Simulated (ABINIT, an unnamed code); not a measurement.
# Excitons of AlN (F-43m): kernels and approximations, part 2 of 3

Aim: follow the lowest exciton of AlN (F-43m) as the mesh is refined.

ABINIT 10.8.3.22 (patched build) and the unnamed code; PBE and many-body steps on it, plane waves. Known limits of the many-body steps: not at the basis limit; bindings not settled in the k mesh.

So far. Step 5 (Excitons): The lowest state lies at 4.561 eV, 0.580 eV under the direct gap. Step 6 (Triplet (no exchange term)): The lowest triplet lies at 4.539 eV; without spin-orbit coupling triplets are dark, so no spectrum is read.

## (7) Beyond Tamm-Dancoff

Level of this step: Bethe-Salpeter equation on PBE with a scissors shift, plane waves, norm-conserving pseudopotentials (ABINIT).

The input, run.abi:

```
acell 3*1.0 Angstrom
rprim 
  -0.000000000000 2.183993559600 2.183993559600
  2.183993559600 -0.000000000000 2.183993559600
  2.183993559600 2.183993559600 -0.000000000000
ntypat 2
znucl 13 7
natom 2
typat 1 2
xred 
  0.000000000000 0.000000000000 0.000000000000
  0.750000000000 0.750000000000 0.750000000000
pp_dirpath "pseudos"
pseudos "Al.upf, N.upf"
ecut 36
ngkpt 6 6 6
nshiftk 1
shiftk 0 0 0
kptopt 1
chksymbreak 0
istwfk *1
occopt 1
irdwfk 1
optdriver 99
bs_calctype 1
mbpt_sciss 0.949 eV
bs_loband 3
nband 6
bs_exchange_term 1
bs_coulomb_term 11
bs_coupling 1
bs_algorithm 1
bs_freq_mesh 0 9 0.05 eV
zcut 0.15 eV
ecuteps 4
ecutwfn 18
inclvkb 2
irdscr 1
indata_prefix "in"
outdata_prefix "out"
tmpdata_prefix "tmp"
```

Started as:

```sh
$ abinit run.abi > log
```

Numbers of over 12 decimals in the logs are rounded to 6 here.

Log:

```text
.Version 10.8.3.22 of ABINIT. v10.8.2 released Aug 2026.

 Symmetries : space group F-4 3 m (#216); Bravais cF (face-center cubic)
[... echo of the input left out ...]
== DATASET  1 ==================================================================
-   mpi_nproc: 1, omp_nthreads: -1 (-1 if OMP is not activated)

--- !DatasetInfo
iteration_state: {dtset: 1, }
dimensions: {natom: 2, nkpt: 16, mband: 6, nsppol: 1, nspinor: 1, nspden: 1, mpw: 531, }
cutoff_energies: {ecut:  18.0, pawecutdg:  -1.0, }
electrons: {nelect:   8.00000000E+00, charge:   0.00000000E+00, occopt:   1.00000000E+00, tsmear:   1.00000000E-02, }

 Exciton: Calculation of dielectric properties by solving the Bethe-Salpeter equation
 in frequency domain and reciprocal space on a transitions basis set.
 Based on a program developed by L. Reining, V. Olevano, F. Sottile,
 S. Albrecht, and G. Onida. Incorporated in ABINIT by M. Giantomassi.

.Using double precision arithmetic ; gwpc =  8

[... cell and pseudopotentials left out ...]
--------------------------------------------------------------------------------

 ==== K-mesh for the wavefunctions ====
 Number of points in the irreducible wedge :    16
[... list of points left out ...]
 Together with 24 symmetry operations and time-reversal symmetry
 yields   216 points in the full Brillouin Zone.

 ==== Q-mesh for the screening function ====
 Number of points in the irreducible wedge :    16
[... list of points left out ...]
 Together with 24 symmetry operations and time-reversal symmetry
 yields   216 points in the full Brillouin Zone.

 vcoul_init : cutoff-mode = AUXILIARY_FUNCTION
 q-points for optical limit:   1
     1)      0.000010    0.000020    0.000030
 setmesh: FFT mesh size selected  =    15x   15x   15
[...]
q = (  0.758472  0.000000  0.000000) [r.l.u.]
 q = (  0.000000  0.758472  0.000000) [r.l.u.]
 q = (  0.000000  0.000000  0.758472) [r.l.u.]
 q = (  0.000000  0.656856  0.656856) [r.l.u.]
 q = (  0.656856  0.000000  0.656856) [r.l.u.]
 q = (  0.656856  0.656856  0.000000) [r.l.u.]
 Number of electrons calculated from density =    7.9955; Expected =    8.0000
 average of density, n =  0.056868
 r_s =    1.6132
 omega_plasma =   23.0032 [eV]

. Writing resonant excitonic Hamiltonian on file out_BSR; file size=   0.01 [Gb].
. Writing coupling excitonic Hamiltonian on file out_BSC; file size=   0.01 [Gb].
. Direct diagonalization of the full excitonic Hamiltonian, Matrix size= 1728
. Using LAPACK sequential version to solve FHv = ev with H positive definite.
 First excitonic eigenvalue:    4.56 [eV].
 Last  excitonic eigenvalue:   14.26 [eV].

 GW  direct gap       5.14  0.00 [eV]
 EXC direct gap       4.56  0.00 [eV]
 EXC binding energy   0.58  0.00 [eV]

 Excitonic eigenvalues up to the GW energy gap [eV]
865 (  4.56  0.00)
866 (  4.57  0.00)

 Macroscopic dielectric function:
 omega [eV] <KS_RPA_nlf>  <GW_RPA_nlf>  <BSE>
   0.0000   3.8403   0.0000   3.5229   0.0000   3.8786  -0.0000
   0.0500   3.8404   0.0008   3.5230   0.0005   3.8787   0.0009
   0.1000   3.8408   0.0016   3.5233   0.0011   3.8791   0.0017
[...]
0.4000   3.8490   0.0065   3.5287   0.0044   3.8879   0.0070
   0.4500   3.8513   0.0074   3.5303   0.0049   3.8903   0.0079

 Writing KS-RPA macroscopic dielectric function without local fields to file: out_RPA_NLF_MDF
 Writing GW-RPA macroscopic dielectric function without local fields to file: out_GW_NLF_MDF
 Writing EXC Macroscopic dielectric function to file: out_EXC_MDF

== END DATASET(S) ==============================================================
================================================================================

 -outvars: echo values of variables after computation  --------
           etotal      0.0000000000E+00
            nband           6
             nkpt          16
          spgroup         216
 [... the other variables as echoed above ...]

 Calculation completed.
```

This step gave:

```
direct gap of the transition levels              : 5.141 eV
transitions in the window                        : 864
lowest state                                     : 4.56 eV
binding of the lowest state below the direct gap : 0.5812 eV
Coulomb term of one mesh cell                    : 0.5669 eV
```

The binding is 1.0 times the screened Coulomb term of one mesh cell (0.57 eV), so it is not shown settled.

The lowest state lies at 4.560 eV, 0.581 eV under the direct gap.

## (8) RPA with local fields (no direct term)

Changes to run.abi since step 7:

```diff
@@ -26,9 +26,9 @@
 mbpt_sciss 0.949 eV
-bs_loband 3
+bs_loband 2
 nband 6
 bs_exchange_term 1
-bs_coulomb_term 11
-bs_coupling 1
-bs_algorithm 1
-bs_freq_mesh 0 9 0.05 eV
+bs_coulomb_term 0
+bs_coupling 0
+bs_algorithm 2
+bs_freq_mesh 0 11 0.1 eV
 zcut 0.15 eV
@@ -38,2 +38,4 @@
 irdscr 1
+bs_haydock_niter 300
+bs_haydock_tol -0.02 0
 indata_prefix "in"
```

Started as:

```sh
$ abinit run.abi > log
```

Log:

```text
.Version 10.8.3.22 of ABINIT. v10.8.2 released Aug 2026.

 Symmetries : space group F-4 3 m (#216); Bravais cF (face-center cubic)
[... echo of the input left out ...]
== DATASET  1 ==================================================================
-   mpi_nproc: 1, omp_nthreads: -1 (-1 if OMP is not activated)

--- !DatasetInfo
iteration_state: {dtset: 1, }
dimensions: {natom: 2, nkpt: 16, mband: 6, nsppol: 1, nspinor: 1, nspden: 1, mpw: 531, }
cutoff_energies: {ecut:  18.0, pawecutdg:  -1.0, }
[...]
0.1000   4.0569   0.0017   3.7175   0.0012   3.6347   0.0011
   0.2000   4.0586   0.0035   3.7187   0.0023   3.6357   0.0021
[...]
0.8000   4.0939   0.0144   3.7422   0.0095   3.6573   0.0087
   0.9000   4.1041   0.0163   3.7490   0.0108   3.6635   0.0099

== END DATASET(S) ==============================================================
================================================================================

 -outvars: echo values of variables after computation  --------
           etotal      0.0000000000E+00
            nband           6
             nkpt          16
          spgroup         216
 [... the other variables as echoed above ...]

 Calculation completed.
```

Numbers from this step:

```yaml
direct_gap_of_the_transition_levels: 5.141 eV
transitions_in_the_window: 1296
```

Mean over the three Cartesian directions of q; broadening 0.15 eV; transition window only. Limits: finite bands, cutoff and mesh. ε₂ against photon energy; read off at these points:

```tsv
photon energy (eV)	BSE	no electron-hole interaction	Kohn-Sham, no shift
0.00	0	0	0
0.30	0.0032	0.0035	0.0052
0.60	0.0065	0.0071	0.0106
0.90	0.0099	0.0108	0.0163
1.20	0.0135	0.0147	0.0225
1.50	0.0174	0.019	0.0294
1.80	0.0216	0.0237	0.0374
2.10	0.0264	0.0289	0.0469
2.40	0.0319	0.035	0.0588
2.70	0.0383	0.0421	0.0744
2.90	0.0433	0.0477	0.0881
3.20	0.0523	0.0578	0.118
3.50	0.0639	0.0709	0.174
3.80	0.0798	0.0889	0.331
4.10	0.104	0.116	1.29
4.40	0.147	0.166	0.796
4.70	0.257	0.292	0.632
5.00	0.847	0.984	1.83
5.30	0.908	0.974	1.55
5.60	0.519	0.599	3.00
5.90	1.18	1.43	4.19
6.20	1.46	1.72	10.4
6.50	1.79	2.38	3.97
6.80	3.94	4.46	2.40
7.10	7.39	9.58	6.71
7.20	8.63	9.56	8.13
7.40	4.96	4.86	9.83
7.70	2.05	2.32	6.88
8.00	4.18	5.54	9.08
8.20	6.42	8.23	6.45
8.50	9.17	9.22	2.83
8.80	6.95	6.86	3.68
9.00	9.53	9.45	2.60
9.10	9.00	7.76	3.21
9.40	3.05	2.89	7.96
9.70	3.61	3.97	3.96
10.00	2.46	2.80	2.99
10.30	7.04	7.96	2.26
10.40	7.40	7.04	2.62
10.60	4.97	4.02	3.47
10.90	4.28	3.09	5.39
```

## (9) Dielectric constant by perturbation theory

This step: unnamed code; DFT, PBE, linear response to an electric field, plane waves, PAW.

The response to a uniform field gives ε∞, a yardstick for the screening that GW builds on its mesh.

The input, input.yaml:

```yaml
crystal:
  lattice:
    - [0.0, 2.1839935596, 2.1839935596]
    - [2.1839935596, 0.0, 2.1839935596]
    - [2.1839935596, 2.1839935596, 0.0]
  atoms:
    - { symbol: Al, position: [0.0, 0.0, 0.0] }
    - { symbol: "N", position: [0.75, 0.75, 0.75] }
kpoints:
  mp_grid: { grid: [8, 8, 8] }
hamiltonian:
  xc: pbe
scf:
  occupations: { method: fixed }
dielectric: {}
```

Started as:

```sh
$ dft run input.yaml --threads 1 --pin off --max-ram 1382MiB --backend cpu --events-out ev --progress --plain --runs-dir out
```

Log:

```text
Engine: dft, aarch64-unknown-linux-gnu
Pseudopotentials: kind: paw
Pseudopotential: Al, paw, valence charge 3, recommended cutoff 420 eV (normal), Al.paw
Pseudopotential: N, paw, valence charge 5, recommended cutoff 420 eV (normal), N.paw
Functional definition: PBE
  parameter kappa = 0.804
  parameter beta = 0.066725
  exchange = pbe_x(kappa = kappa, mu = beta*pi^2/3)
  correlation = pbe_c(beta = beta)
[...]
site 0:
         2.54635    0.00000   -0.00000
        -0.00000    2.54635    0.00000
         0.00000    0.00000    2.54635
    site 1:
        -2.54635   -0.00000    0.00000
         0.00000   -2.54635   -0.00000
        -0.00000   -0.00000   -2.54635
  Z* charge neutrality: 9.532e-4 e pre-enforcement
  solved inside a basis spanned on kpoints, on 8×8×8 k-points, its susceptibility summed on 12×12×12: ε∞ is read to err by 1.2e-2, Z* by 9.1e-3 e (field_mesh: kpoints solves on kpoints); Z* is corrected for what the basis lacks
[key lines of the parts left out:]
SCF converged after 6 iterations
Free energy (F): -924.203290 eV
Fermi energy:    6.970820 eV
```

Wall time 15 s (1 thread); peak memory 0.34 GiB.

The field response gives a mean ε∞ of 4.58, which the model screening below takes as its input.

## (10) Model screening

This step: ABINIT 10.8.3.22 (patched build); Bethe-Salpeter equation on PBE with a scissors shift, plane waves, norm-conserving pseudopotentials.

Changes to run.abi since step 8:

```diff
@@ -29,3 +29,3 @@
 bs_exchange_term 1
-bs_coulomb_term 0
+bs_coulomb_term 21
 bs_coupling 0
@@ -37,3 +37,4 @@
 inclvkb 2
-irdscr 1
+mdf_epsinf 4.58
+irdden 1
 bs_haydock_niter 300
```

Started as:

```sh
$ abinit run.abi > log
```

Log:

```text
.Version 10.8.3.22 of ABINIT. v10.8.2 released Aug 2026.

 Symmetries : space group F-4 3 m (#216); Bravais cF (face-center cubic)
[... echo of the input left out ...]
== DATASET  1 ==================================================================
-   mpi_nproc: 1, omp_nthreads: -1 (-1 if OMP is not activated)

--- !DatasetInfo
iteration_state: {dtset: 1, }
dimensions: {natom: 2, nkpt: 16, mband: 6, nsppol: 1, nspinor: 1, nspden: 1, mpw: 531, }
cutoff_energies: {ecut:  18.0, pawecutdg:  -1.0, }
[...]
0.1000   4.0569   0.0017   3.7175   0.0012   4.1288   0.0019
   0.2000   4.0586   0.0035   3.7187   0.0023   4.1307   0.0037
[...]
0.8000   4.0939   0.0144   3.7422   0.0095   4.1684   0.0154
   0.9000   4.1041   0.0163   3.7490   0.0108   4.1793   0.0174

== END DATASET(S) ==============================================================
================================================================================

 -outvars: echo values of variables after computation  --------
           etotal      0.0000000000E+00
            nband           6
             nkpt          16
          spgroup         216
 [... the other variables as echoed above ...]

 Calculation completed.
```

Numbers from this step:

```
direct gap of the transition levels : 5.141 eV
transitions in the window           : 1296
Coulomb term of one mesh cell       : 0.5410 eV
```

## (11) Empty states on the mesh, 8×8×8 mesh, 18 bands

This step: DFT, PBE, plane waves, norm-conserving pseudopotentials.

The input, run.abi:

```
acell 3*1.0 Angstrom
rprim 
  -0.000000000000 2.183993559600 2.183993559600
  2.183993559600 -0.000000000000 2.183993559600
  2.183993559600 2.183993559600 -0.000000000000
ntypat 2
znucl 13 7
natom 2
typat 1 2
xred 
  0.000000000000 0.000000000000 0.000000000000
  0.750000000000 0.750000000000 0.750000000000
pp_dirpath "pseudos"
pseudos "Al.upf, N.upf"
ecut 36
ngkpt 8 8 8
nshiftk 1
shiftk 0.11 0.21 0.31
kptopt 3
chksymbreak 0
iscf -2
irdden 1
istwfk *1
nband 18
nbdbuf 4
tolwfr 1e-09
nstep 60
prtvol 0
indata_prefix "in"
outdata_prefix "out"
tmpdata_prefix "tmp"
```

Started as:

```sh
$ abinit run.abi > log
```

Log:

```text
.Version 10.8.3.22 of ABINIT. v10.8.2 released Aug 2026.

 Symmetries : space group F-4 3 m (#216); Bravais cF (face-center cubic)
[... echo of the input left out ...]
== DATASET  1 ==================================================================
-   mpi_nproc: 1, omp_nthreads: -1 (-1 if OMP is not activated)

--- !DatasetInfo
iteration_state: {dtset: 1, }
dimensions: {natom: 2, nkpt: 512, mband: 18, nsppol: 1, nspinor: 1, nspden: 1, mpw: 1464, }
cutoff_energies: {ecut:  36.0, pawecutdg:  -1.0, }
[...]
-0.35986    0.18617    0.18891    0.18938    0.34686    0.65028    0.65292    0.65308
   0.82407    0.83869    0.89243    0.89323    0.90754    0.97370    1.15122    1.45687
   1.45718    1.45875
 prteigrs : prtvol=0 or 1, do not print more k-points.

== END DATASET(S) ==============================================================
================================================================================

 -outvars: echo values of variables after computation  --------
            nband          18
             nkpt         512
          spgroup         216
 [... the other variables as echoed above ...]

 Calculation completed.
```

This step gave:

```
gap                                                           : 3.386 eV
k of the valence top                                          : 0.0138, 0.0263, 0.0388
k of the conduction bottom                                    : 0.0138, -0.4737, -0.4612
least direct gap                                              : 4.285 eV
k points computed                                             : 512
lowest point of the top converged band, above the valence top : 21.34 eV
```

On this mesh the gap is 3.386 eV.

## (12) Denser, shifted k mesh (8×8×8)

This step: Bethe-Salpeter equation on PBE with a scissors shift, plane waves, norm-conserving pseudopotentials.

Changes to run.abi since step 11:

```diff
@@ -20,10 +20,23 @@
 chksymbreak 0
-iscf -2
+istwfk *1
+occopt 1
+irdwfk 1
+optdriver 99
+bs_calctype 1
+mbpt_sciss 0.949 eV
+bs_loband 2
+nband 6
+bs_exchange_term 1
+bs_coulomb_term 21
+bs_coupling 0
+bs_algorithm 2
+bs_freq_mesh 0 11 0.1 eV
+zcut 0.15 eV
+ecuteps 3
+ecutwfn 18
+inclvkb 2
+mdf_epsinf 4.58
 irdden 1
-istwfk *1
-nband 18
-nbdbuf 4
-tolwfr 1e-09
-nstep 60
-prtvol 0
+bs_haydock_niter 300
+bs_haydock_tol -0.02 0
 indata_prefix "in"
```

Started as:

```sh
$ abinit run.abi > log
```

Log:

```text
.Version 10.8.3.22 of ABINIT. v10.8.2 released Aug 2026.

 Symmetries : space group F-4 3 m (#216); Bravais cF (face-center cubic)
[... echo of the input left out ...]
== DATASET  1 ==================================================================
-   mpi_nproc: 1, omp_nthreads: -1 (-1 if OMP is not activated)

--- !DatasetInfo
iteration_state: {dtset: 1, }
dimensions: {natom: 2, nkpt: 512, mband: 6, nsppol: 1, nspinor: 1, nspden: 1, mpw: 532, }
cutoff_energies: {ecut:  18.0, pawecutdg:  -1.0, }
[...]
0.1000   3.9825   0.0016   3.6587   0.0011   4.2294   0.0020
   0.2000   3.9841   0.0032   3.6598   0.0022   4.2314   0.0040
[...]
0.8000   4.0164   0.0131   3.6817   0.0089   4.2722   0.0166
   0.9000   4.0257   0.0149   3.6880   0.0100   4.2839   0.0188

== END DATASET(S) ==============================================================
================================================================================

 -outvars: echo values of variables after computation  --------
           etotal      0.0000000000E+00
            nband           6
             nkpt         512
          spgroup         216
 [... the other variables as echoed above ...]

 Calculation completed.
```

Numbers from this step:

```yaml
direct_gap_of_the_transition_levels: 5.235 eV
transitions_in_the_window: 3072
coulomb_term_of_one_mesh_cell: 0.4058 eV
```

## (13) Empty states on the mesh, 10×10×10 mesh, 18 bands

This step: DFT, PBE, plane waves, norm-conserving pseudopotentials.

The input, run.abi:

```
acell 3*1.0 Angstrom
rprim 
  -0.000000000000 2.183993559600 2.183993559600
  2.183993559600 -0.000000000000 2.183993559600
  2.183993559600 2.183993559600 -0.000000000000
ntypat 2
znucl 13 7
natom 2
typat 1 2
xred 
  0.000000000000 0.000000000000 0.000000000000
  0.750000000000 0.750000000000 0.750000000000
pp_dirpath "pseudos"
pseudos "Al.upf, N.upf"
ecut 36
ngkpt 10 10 10
nshiftk 1
shiftk 0.11 0.21 0.31
kptopt 3
chksymbreak 0
iscf -2
irdden 1
istwfk *1
nband 18
nbdbuf 4
tolwfr 1e-09
nstep 60
prtvol 0
indata_prefix "in"
outdata_prefix "out"
tmpdata_prefix "tmp"
```

Started as:

```sh
$ abinit run.abi > log
```

Log:

```text
.Version 10.8.3.22 of ABINIT. v10.8.2 released Aug 2026.

 Symmetries : space group F-4 3 m (#216); Bravais cF (face-center cubic)
[... echo of the input left out ...]
== DATASET  1 ==================================================================
-   mpi_nproc: 1, omp_nthreads: -1 (-1 if OMP is not activated)

--- !DatasetInfo
iteration_state: {dtset: 1, }
dimensions: {natom: 2, nkpt: 1000, mband: 18, nsppol: 1, nspinor: 1, nspden: 1, mpw: 1468, }
cutoff_energies: {ecut:  36.0, pawecutdg:  -1.0, }
[...]
-0.36007    0.18737    0.18915    0.18945    0.34571    0.65097    0.65267    0.65278
   0.82945    0.83972    0.89193    0.89244    0.90254    0.97127    1.14972    1.45758
   1.45778    1.45878
 prteigrs : prtvol=0 or 1, do not print more k-points.

== END DATASET(S) ==============================================================
================================================================================

 -outvars: echo values of variables after computation  --------
            nband          18
             nkpt        1000
          spgroup         216
 [... the other variables as echoed above ...]

 Calculation completed.
```

Numbers from this step:

* gap: 3.364 eV
* k of the valence top: 0.011, 0.021, 0.031
* k of the conduction bottom: 0.011, -0.479, -0.469
* least direct gap: 4.252 eV
* k points computed: 1000
* lowest point of the top converged band, above the valence top: 21.27 eV

On this mesh the gap is 3.364 eV.

## (14) Denser, shifted k mesh (10×10×10)

This step: Bethe-Salpeter equation on PBE with a scissors shift, plane waves, norm-conserving pseudopotentials.

Changes to run.abi since step 13:

```diff
@@ -20,10 +20,23 @@
 chksymbreak 0
-iscf -2
+istwfk *1
+occopt 1
+irdwfk 1
+optdriver 99
+bs_calctype 1
+mbpt_sciss 0.949 eV
+bs_loband 2
+nband 6
+bs_exchange_term 1
+bs_coulomb_term 21
+bs_coupling 0
+bs_algorithm 2
+bs_freq_mesh 0 11 0.1 eV
+zcut 0.15 eV
+ecuteps 3
+ecutwfn 18
+inclvkb 2
+mdf_epsinf 4.58
 irdden 1
-istwfk *1
-nband 18
-nbdbuf 4
-tolwfr 1e-09
-nstep 60
-prtvol 0
+bs_haydock_niter 300
+bs_haydock_tol -0.02 0
 indata_prefix "in"
```

Started as:

```sh
$ abinit run.abi > log
```

Log:

```text
.Version 10.8.3.22 of ABINIT. v10.8.2 released Aug 2026.

 Symmetries : space group F-4 3 m (#216); Bravais cF (face-center cubic)
[... echo of the input left out ...]
== DATASET  1 ==================================================================
-   mpi_nproc: 1, omp_nthreads: -1 (-1 if OMP is not activated)

--- !DatasetInfo
iteration_state: {dtset: 1, }
dimensions: {natom: 2, nkpt: 1000, mband: 6, nsppol: 1, nspinor: 1, nspden: 1, mpw: 532, }
cutoff_energies: {ecut:  18.0, pawecutdg:  -1.0, }
[...]
0.1000   3.9773   0.0016   3.6547   0.0011   4.2224   0.0020
   0.2000   3.9789   0.0032   3.6557   0.0022   4.2244   0.0040
[...]
0.8000   4.0109   0.0130   3.6775   0.0088   4.2648   0.0165
   0.9000   4.0202   0.0148   3.6838   0.0100   4.2765   0.0187

== END DATASET(S) ==============================================================
================================================================================

 -outvars: echo values of variables after computation  --------
           etotal      0.0000000000E+00
            nband           6
             nkpt        1000
          spgroup         216
 [... the other variables as echoed above ...]

 Calculation completed.
```

Numbers from this step:

```yaml
direct_gap_of_the_transition_levels: 5.201 eV
transitions_in_the_window: 6000
coulomb_term_of_one_mesh_cell: 0.3246 eV
```

(Part 2 of 3 ends here.)

[Paths, hosts, dates, memory and timing lines, banners, echoed tables and standing remarks are left out of the program output.]

[Logs are printed without paths, hosts, clocks, repeated set-up lines and the standing remarks that a program may print on its own settings, such as how far it seeks lower states.]

[Runs of the session that timed out or met a known fault of the program may be left out.]

[Hosts, paths, dates, database ids (printed as entryN), source tags and the programs' standing remarks are cut or masked in the printed files.]

[G0W0 gaps are taken among the corrected bands and points alone; a level outside them can change the order at an edge.]

[Where the unnamed code stands beside ABINIT at settings called matched, ABINIT's density can come from a denser mesh and the files from another edition; pairs whose starting gaps differed by over 0.03 eV were left out, so agreement reads better than it is.]
